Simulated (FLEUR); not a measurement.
# Al3V: which magnetic order is lowest, part 3 of 3

Wanted: the moments of Al3V and the energy of each order that was tried.

FLEUR MaX-R8.1; PBE; all-electron FLAPW, Dirac cores, scalar-relativistic bands. The settings are cheaper than careful work needs.

So far. Step 3 (Order 2, typed as antiferro q=(0,1/2,1/2) +-): It lies 9.07 meV a seeded atom under the first start. Step 4 (Run 3 (antiferro q=(1/2,1/2,1/2) +-)): It lies 12.0 meV a seeded atom under the first start, and its largest moment is 0.766 μB against 1.07 μB.

## (5) Order 4, typed as antiferro q=(0,0,1/2) +-

Reversing part of the moments tests the sign of the couplings between them.

This order needs a doubled cell of 8 atoms. The mesh is halved along the doubled vector, so that both cells sample the same points. The k list default-1 (kpts.xml, not shown) is a Γ-centred 8×8×4 mesh.

File inp.xml:

```
<?xml version="1.0" encoding="UTF-8" standalone="no"?>
<fleurInput fleurInputVersion="0.39">
   <comment>
      Al3V
   </comment>
   <calculationSetup>
      <cutoffs Kmax="2.52" Gmax="7.6" GmaxXC="7.6" numbands="0"/>
      <scfLoop itmax="90" minDistance="0.00002" maxIterBroyd="15" imix="Anderson" alpha="0.05" precondParam="0.0" spinf="2.0" sdNocoIR="T"/>
      <coreElectrons ctail="T" frcor="F" kcrel="0" coretail_lmax="0"/>
      <xcFunctional name="pbe" relativisticCorrections="F"/>
      <magnetism jspins="2"/>
      <soc l_soc="F" theta="0.0" phi="0.0" spav="F"/>
      <expertModes spex="0" secvar="F"/>
      <geometryOptimization l_f="F" forcealpha="1.0" forcemix="BFGS" epsdisp="0.00001" epsforce="0.00001"/>
      <ldaU l_linMix="F" mixParam="0.05" spinf="1.0"/>
   </calculationSetup>
   <cell>
      <bzIntegration valenceElectrons="44.0" mode="hist" fermiSmearingEnergy="0.00293995">
         <kPointListSelection listName="default-1"/>
         <xi:include xmlns:xi="http://www.w3.org/2001/XInclude" href="kpts.xml"> </xi:include>
      </bzIntegration>
      <xi:include xmlns:xi="http://www.w3.org/2001/XInclude" href="sym.xml"> </xi:include>
      <bulkLattice scale="1.0">
         <bravaisMatrix>
            <row-1>    7.3800457001588589     0.0000000000000000     0.0000000000000000</row-1>
            <row-2>    0.0000000000000000     7.3800457001588589     0.0000000000000000</row-2>
            <row-3>    0.0000000000000000     0.0000000000000000    14.7600914003177177</row-3>
         </bravaisMatrix>
      </bulkLattice>
   </cell>
   <atomSpecies>
      <species name="Aluminum (Al)" element="Al" atomicNumber="13">
         <mtSphere radius="2.54" gridPoints="839" logIncrement="0.014"/>
         <atomicCutoffs lmax="10" lnonsphr="8"/>
         <electronConfig flipSpins="F">
            <coreConfig>(1s1/2) (2s1/2) (2p1/2) (2p3/2)</coreConfig>
            <valenceConfig>(3s1/2) (3p1/2) (3p3/2)</valenceConfig>
            <stateOccupation state="(3p1/2)" spinUp="0.166667" spinDown="0.166667"/>
            <stateOccupation state="(3p3/2)" spinUp="0.333333" spinDown="0.333333"/>
         </electronConfig>
         <energyParameters s="3" p="3" d="3" f="4"/>
      </species>
      <species name="Vanadium (1.501" element="V" atomicNumber="23">
         <mtSphere radius="2.54" gridPoints="839" logIncrement="0.014"/>
         <atomicCutoffs lmax="10" lnonsphr="8"/>
         <electronConfig flipSpins="F">
            <coreConfig>(1s1/2) (2s1/2) (2p1/2) (2p3/2)</coreConfig>
            <valenceConfig>(3s1/2) (3p1/2) (3p3/2) (4s1/2) (3d3/2) (3d5/2)</valenceConfig>
            <stateOccupation state="(3d3/2)" spinUp="0.6" spinDown="0.6"/>
            <stateOccupation state="(3d5/2)" spinUp="1.6505" spinDown="0.1495"/>
         </electronConfig>
         <energyParameters s="4" p="4" d="3" f="4"/>
         <lo type="SCLO" l="0" n="3" eDeriv="0"/>
         <lo type="SCLO" l="1" n="3" eDeriv="0"/>
      </species>
      <species name="Vanadium (-1.501" element="V" atomicNumber="23">
         <mtSphere radius="2.54" gridPoints="839" logIncrement="0.014"/>
         <atomicCutoffs lmax="10" lnonsphr="8"/>
         <electronConfig flipSpins="F">
            <coreConfig>(1s1/2) (2s1/2) (2p1/2) (2p3/2)</coreConfig>
            <valenceConfig>(3s1/2) (3p1/2) (3p3/2) (4s1/2) (3d3/2) (3d5/2)</valenceConfig>
            <stateOccupation state="(3d3/2)" spinUp="0.6" spinDown="0.6"/>
            <stateOccupation state="(3d5/2)" spinUp="0.1495" spinDown="1.6505"/>
         </electronConfig>
         <energyParameters s="4" p="4" d="3" f="4"/>
         <lo type="SCLO" l="0" n="3" eDeriv="0"/>
         <lo type="SCLO" l="1" n="3" eDeriv="0"/>
      </species>
   </atomSpecies>
   <atomGroups>
      <atomGroup species="Aluminum (Al)">
         <relPos label="                   1">1.000/2.000 1.000/2.000 .0000000000</relPos>
         <force calculate="T" relaxXYZ="TTT"/>
      </atomGroup>
      <atomGroup species="Aluminum (Al)">
         <relPos label="                   2">1.000/2.000 1.000/2.000 1.000/2.000</relPos>
         <force calculate="T" relaxXYZ="TTT"/>
      </atomGroup>
      <atomGroup species="Aluminum (Al)">
         <relPos label="                   3">1.000/2.000 .0000000000 1.000/4.000</relPos>
         <relPos label="                   4">1.000/2.000 .0000000000 -1.000/4.000</relPos>
         <relPos label="                   5">.0000000000 1.000/2.000 1.000/4.000</relPos>
         <relPos label="                   6">.0000000000 1.000/2.000 -1.000/4.000</relPos>
         <force calculate="T" relaxXYZ="TTT"/>
      </atomGroup>
      <atomGroup species="Vanadium (1.501">
         <relPos label="                   7">.0000000000 .0000000000 .0000000000</relPos>
         <force calculate="T" relaxXYZ="TTT"/>
      </atomGroup>
      <atomGroup species="Vanadium (-1.501">
         <relPos label="                   8">.0000000000 .0000000000 1.000/2.000</relPos>
         <force calculate="T" relaxXYZ="TTT"/>
      </atomGroup>
   </atomGroups>
   <output dos="F" band="F" slice="F">
      <bandDOS minEnergy="-.5*Htr" maxEnergy="0.5*Htr" sigma="0.015" storeEVData="T"/>
      <plotting iplot="0" polar="F">
         <plot TwoD="T" vec1="  1.0  0.0  0.0" vec2="  0.0  1.0  0.0" vec3="  0.0  0.0  1.0" zero="  0.0  0.0  0.0" file="plot"/>
      </plotting>
      <moessbauerParams electricFieldGradient="F" isomerShift="F" coreHyperfine="F" valenceHyperfine="F"/>
   </output>
</fleurInput>
```

File crystal.txt:

```
Al3V
&input film=F cartesian=F /
3.90535200000  0.00000000000  0.00000000000
0.00000000000  3.90535200000  0.00000000000
0.00000000000  0.00000000000  7.81070400000
1.8897261246
1.0 1.0 1.0

8
13 0.50000000000  0.50000000000  0.00000000000
13 0.50000000000  0.50000000000  0.50000000000
13 0.50000000000  0.00000000000  0.25000000000
13 0.50000000000  0.00000000000  0.75000000000
13 0.00000000000  0.50000000000  0.25000000000
13 0.00000000000  0.50000000000  0.75000000000
23 0.00000000000  0.00000000000  0.00000000000 : 1.501
23 0.00000000000  0.00000000000  0.50000000000 : -1.501

&kpt div1=8 div2=8 div3=4 gamma=T /
```

Command:

```sh
> OMP_NUM_THREADS=1 inpgen -f crystal.txt > inpgen.log  # inp.xml is then edited as shown
> OMP_NUM_THREADS=1 mpirun -n 4 fleur_MPI > fleur.log
```

Log:

```text
[banner, memory and clock lines left out]
Welcome to FLEUR        (www.flapw.de)
      MaX-Release 8.1          (www.max-centre.eu)

 ========== k-point set info ==========
 Selected k-point list: default-1
 k-point list type: mesh
 0 x 0 x 0
 Number of k points: 48

 [... set-up left out ...]
 Iteration:     1   Distance:       5.52120182 me/bohr^3
 Iteration:     2   Distance:       5.27447188 me/bohr^3
 Iteration:     3   Distance:       4.89201502 me/bohr^3
 Iteration:     4   Distance:       1.92136625 me/bohr^3
 Iteration:     5   Distance:       1.07223798 me/bohr^3
[...]
<sumOfEigenvalues value="    -1883.1563168508">
               <coreElectrons value="-1866.0267122654"/>
               <valenceElectrons value="-17.1296045854"/>
            </sumOfEigenvalues>
         [... left out ...]
            <freeEnergy value="-3355.5641888893"/>
            <extrapolationTo0K value="-3355.5615831177"/>
         </totalEnergy>
         <densityConvergence units="me/bohr^3">
            <chargeDensity spin="1" distance="0.0000104520"/>
            <chargeDensity spin="2" distance="0.0000140015"/>
            <overallChargeDensity distance="0.0000168497"/>
            <spinDensity distance="0.0000180738"/>
         </densityConvergence>
      </iteration>
```

It took 2.4 min on 4 MPI ranks of Arm Neoverse V1, shared host; peak memory 0.45 GiB.

Read from the output:

```yaml
free_energy: -91309.5532 eV
program_s_band_gap_on_this_mesh_in_a_metal_only_a_level_spacing: 0.03422 eV
final_state: non-magnetic
```

It lies 9.07 meV a seeded atom under the first start.

## (6) Start 5: no spin polarisation

Without spin polarisation no moment can form, so the difference from the other runs is what forming moments gains.

The k list default-1 (kpts.xml, not shown) is a Γ-centred 8×8×8 mesh.

File inp.xml:

```
<?xml version="1.0" encoding="UTF-8" standalone="no"?>
<fleurInput fleurInputVersion="0.39">
   <comment>
      Al3V
   </comment>
   <calculationSetup>
      <cutoffs Kmax="2.52" Gmax="7.6" GmaxXC="7.6" numbands="0"/>
      <scfLoop itmax="90" minDistance="0.00002" maxIterBroyd="15" imix="Anderson" alpha="0.05" precondParam="0.0" spinf="2.0" sdNocoIR="T"/>
      <coreElectrons ctail="T" frcor="F" kcrel="0" coretail_lmax="0"/>
      <xcFunctional name="pbe" relativisticCorrections="F"/>
      <magnetism jspins="1"/>
      <soc l_soc="F" theta="0.0" phi="0.0" spav="F"/>
      <expertModes spex="0" secvar="F"/>
      <geometryOptimization l_f="F" forcealpha="1.0" forcemix="BFGS" epsdisp="0.00001" epsforce="0.00001"/>
      <ldaU l_linMix="F" mixParam="0.05" spinf="1.0"/>
   </calculationSetup>
   <cell>
      <bzIntegration valenceElectrons="22.0" mode="hist" fermiSmearingEnergy="0.00293995">
         <kPointListSelection listName="default-1"/>
         <xi:include xmlns:xi="http://www.w3.org/2001/XInclude" href="kpts.xml"> </xi:include>
      </bzIntegration>
      <xi:include xmlns:xi="http://www.w3.org/2001/XInclude" href="sym.xml"> </xi:include>
      <bulkLattice scale="1.0">
         <bravaisMatrix>
            <row-1>    7.3800457001588589     0.0000000000000000     0.0000000000000000</row-1>
            <row-2>    0.0000000000000000     7.3800457001588589     0.0000000000000000</row-2>
            <row-3>    0.0000000000000000     0.0000000000000000     7.3800457001588589</row-3>
         </bravaisMatrix>
      </bulkLattice>
   </cell>
   <atomSpecies>
      <species name="Aluminum (Al)" element="Al" atomicNumber="13">
         <mtSphere radius="2.54" gridPoints="839" logIncrement="0.014"/>
         <atomicCutoffs lmax="10" lnonsphr="8"/>
         <electronConfig flipSpins="F">
            <coreConfig>(1s1/2) (2s1/2) (2p1/2) (2p3/2)</coreConfig>
            <valenceConfig>(3s1/2) (3p1/2) (3p3/2)</valenceConfig>
            <stateOccupation state="(3p1/2)" spinUp="0.166667" spinDown="0.166667"/>
            <stateOccupation state="(3p3/2)" spinUp="0.333333" spinDown="0.333333"/>
         </electronConfig>
         <energyParameters s="3" p="3" d="3" f="4"/>
      </species>
      <species name="Vanadium (V)" element="V" atomicNumber="23">
         <mtSphere radius="2.54" gridPoints="839" logIncrement="0.014"/>
         <atomicCutoffs lmax="10" lnonsphr="8"/>
         <electronConfig flipSpins="F">
            <coreConfig>(1s1/2) (2s1/2) (2p1/2) (2p3/2)</coreConfig>
            <valenceConfig>(3s1/2) (3p1/2) (3p3/2) (4s1/2) (3d3/2) (3d5/2)</valenceConfig>
            <stateOccupation state="(3d3/2)" spinUp="0.600000" spinDown="0.600000"/>
            <stateOccupation state="(3d5/2)" spinUp="0.900000" spinDown="0.900000"/>
         </electronConfig>
         <energyParameters s="4" p="4" d="3" f="4"/>
         <lo type="SCLO" l="0" n="3" eDeriv="0"/>
         <lo type="SCLO" l="1" n="3" eDeriv="0"/>
      </species>
   </atomSpecies>
   <atomGroups>
      <atomGroup species="Aluminum (Al)">
         <relPos label="                   1">1.000/2.000 1.000/2.000 .0000000000</relPos>
         <relPos label="                   2">1.000/2.000 .0000000000 1.000/2.000</relPos>
         <relPos label="                   3">.0000000000 1.000/2.000 1.000/2.000</relPos>
         <force calculate="T" relaxXYZ="TTT"/>
      </atomGroup>
      <atomGroup species="Vanadium (V)">
         <relPos label="                   4">.0000000000 .0000000000 .0000000000</relPos>
         <force calculate="T" relaxXYZ="TTT"/>
      </atomGroup>
   </atomGroups>
   <output dos="F" band="F" slice="F">
      <bandDOS minEnergy="-.5*Htr" maxEnergy="0.5*Htr" sigma="0.015" storeEVData="T"/>
      <plotting iplot="0" polar="F">
         <plot TwoD="T" vec1="  1.0  0.0  0.0" vec2="  0.0  1.0  0.0" vec3="  0.0  0.0  1.0" zero="  0.0  0.0  0.0" file="plot"/>
      </plotting>
      <moessbauerParams electricFieldGradient="F" isomerShift="F" coreHyperfine="F" valenceHyperfine="F"/>
   </output>
</fleurInput>
```

File crystal.txt:

```
Al3V
&input film=F cartesian=F /
3.90535200000  0.00000000000  0.00000000000
0.00000000000  3.90535200000  0.00000000000
0.00000000000  0.00000000000  3.90535200000
1.8897261246
1.0 1.0 1.0

4
13 0.50000000000  0.50000000000  0.00000000000
13 0.50000000000  0.00000000000  0.50000000000
13 0.00000000000  0.50000000000  0.50000000000
23 0.00000000000  0.00000000000  0.00000000000

&kpt div1=8 div2=8 div3=8 gamma=T /
```

Log:

```text
[banner, memory and clock lines left out]
Welcome to FLEUR        (www.flapw.de)
      MaX-Release 8.1          (www.max-centre.eu)

 ========== k-point set info ==========
 Selected k-point list: default-1
 k-point list type: mesh
 0 x 0 x 0
 Number of k points: 36

 [... set-up left out ...]
 Iteration:     1   Distance:       6.78299226 me/bohr^3
 Iteration:     2   Distance:       6.46450765 me/bohr^3
 Iteration:     3   Distance:       4.42519864 me/bohr^3
 Iteration:     4   Distance:       2.17429672 me/bohr^3
 Iteration:     5   Distance:       1.91716879 me/bohr^3
[...]
<FermiEnergy value="0.3028067132" units="Htr"/>
         [... left out ...]
         <totalEnergy value="    -1677.7794886657" units="Htr">
            <sumOfEigenvalues value="     -941.5781586716">
               <coreElectrons value="-933.0133563407"/>
               <valenceElectrons value="-8.5648023309"/>
            </sumOfEigenvalues>
         [... left out ...]
            <freeEnergy value="-1677.7820944373"/>
            <extrapolationTo0K value="-1677.7807915515"/>
         </totalEnergy>
         <densityConvergence units="me/bohr^3">
            <chargeDensity spin="1" distance="0.0000067510"/>
         </densityConvergence>
      </iteration>
```

The job ended after 6.8 s (4 MPI ranks; peak memory 0.2 GiB; 27 s of CPU time).

This step gave:

| Property | Result |
| --- | --- |
| free energy | -45654.7766 eV |
| program's band gap on this mesh (in a metal only a level spacing) | 0.03423 eV |
| final state | non-magnetic (no spin polarisation) |

It lies 9.07 meV a seeded atom under the first start.

## (7) The states side by side

Free energies are divided by the number of seeded atoms, so that cells of unlike size compare. Wavevectors q in the names are fractions of the primitive cell's reciprocal vectors.

Orders:

```
                       start        final state  typed order kept  energy over the lowest (meV a seeded atom)  largest sphere moment (μB)  net moment (μB a primitive cell)  mesh matched  CPU time (s)
                     ferro +      ferromagnetic               yes                                       11.95                       1.066                             1.159           yes         79.07
  antiferro q=(0,1/2,1/2) +-       non-magnetic                no                                       2.883                           0                                 0           yes         838.3
antiferro q=(1/2,1/2,1/2) +-  antiferromagnetic               yes                                           0                      0.7657                                 0           yes         327.5
    antiferro q=(0,0,1/2) +-       non-magnetic                no                                       2.882                           0                                 0           yes         578.9
        no spin polarisation       non-magnetic                 -                                       2.882                           0                                 0           yes         27.13
```

## (8) What came out

* lowest state found: antiferromagnetic (typed antiferro q=(1/2,1/2,1/2) +-)
* largest site spin moment: 0.766 μB
* next finished state: non-magnetic, 2.88 meV a seeded atom higher
* energy gained by spin polarisation: 2.88 meV a seeded atom

In words: The lowest state found is antiferromagnetic, reached from the start antiferro q=(1/2,1/2,1/2) +-, with moments up to 0.766 μB. The two lowest states lie so close that the mesh, the functional or spin–orbit coupling could swap them. Spin polarisation gains little, as in a weak itinerant magnet. 2 starts left the typed pattern (a sign turned, or a seeded moment died or shrank under 0.15 μB), so such an energy belongs to the state reached, not the one typed. This is the lowest of 5 finished starts, no proof of the ground state.

[Logs and program files are shortened in this print: banners, set-up blocks, solver, clock and traceback lines can be left out without a mark of their own.]

[Logs are printed without paths, hosts, clocks, repeated set-up lines and the standing remarks that a program may print on its own settings, such as how far it seeks lower states.]

[Hosts, paths, dates, database ids (printed as entryN), source tags and the programs' standing remarks are cut or masked in the printed files.]

[Where a cell is said to come from a database of computed structures, the database is the Materials Project.]
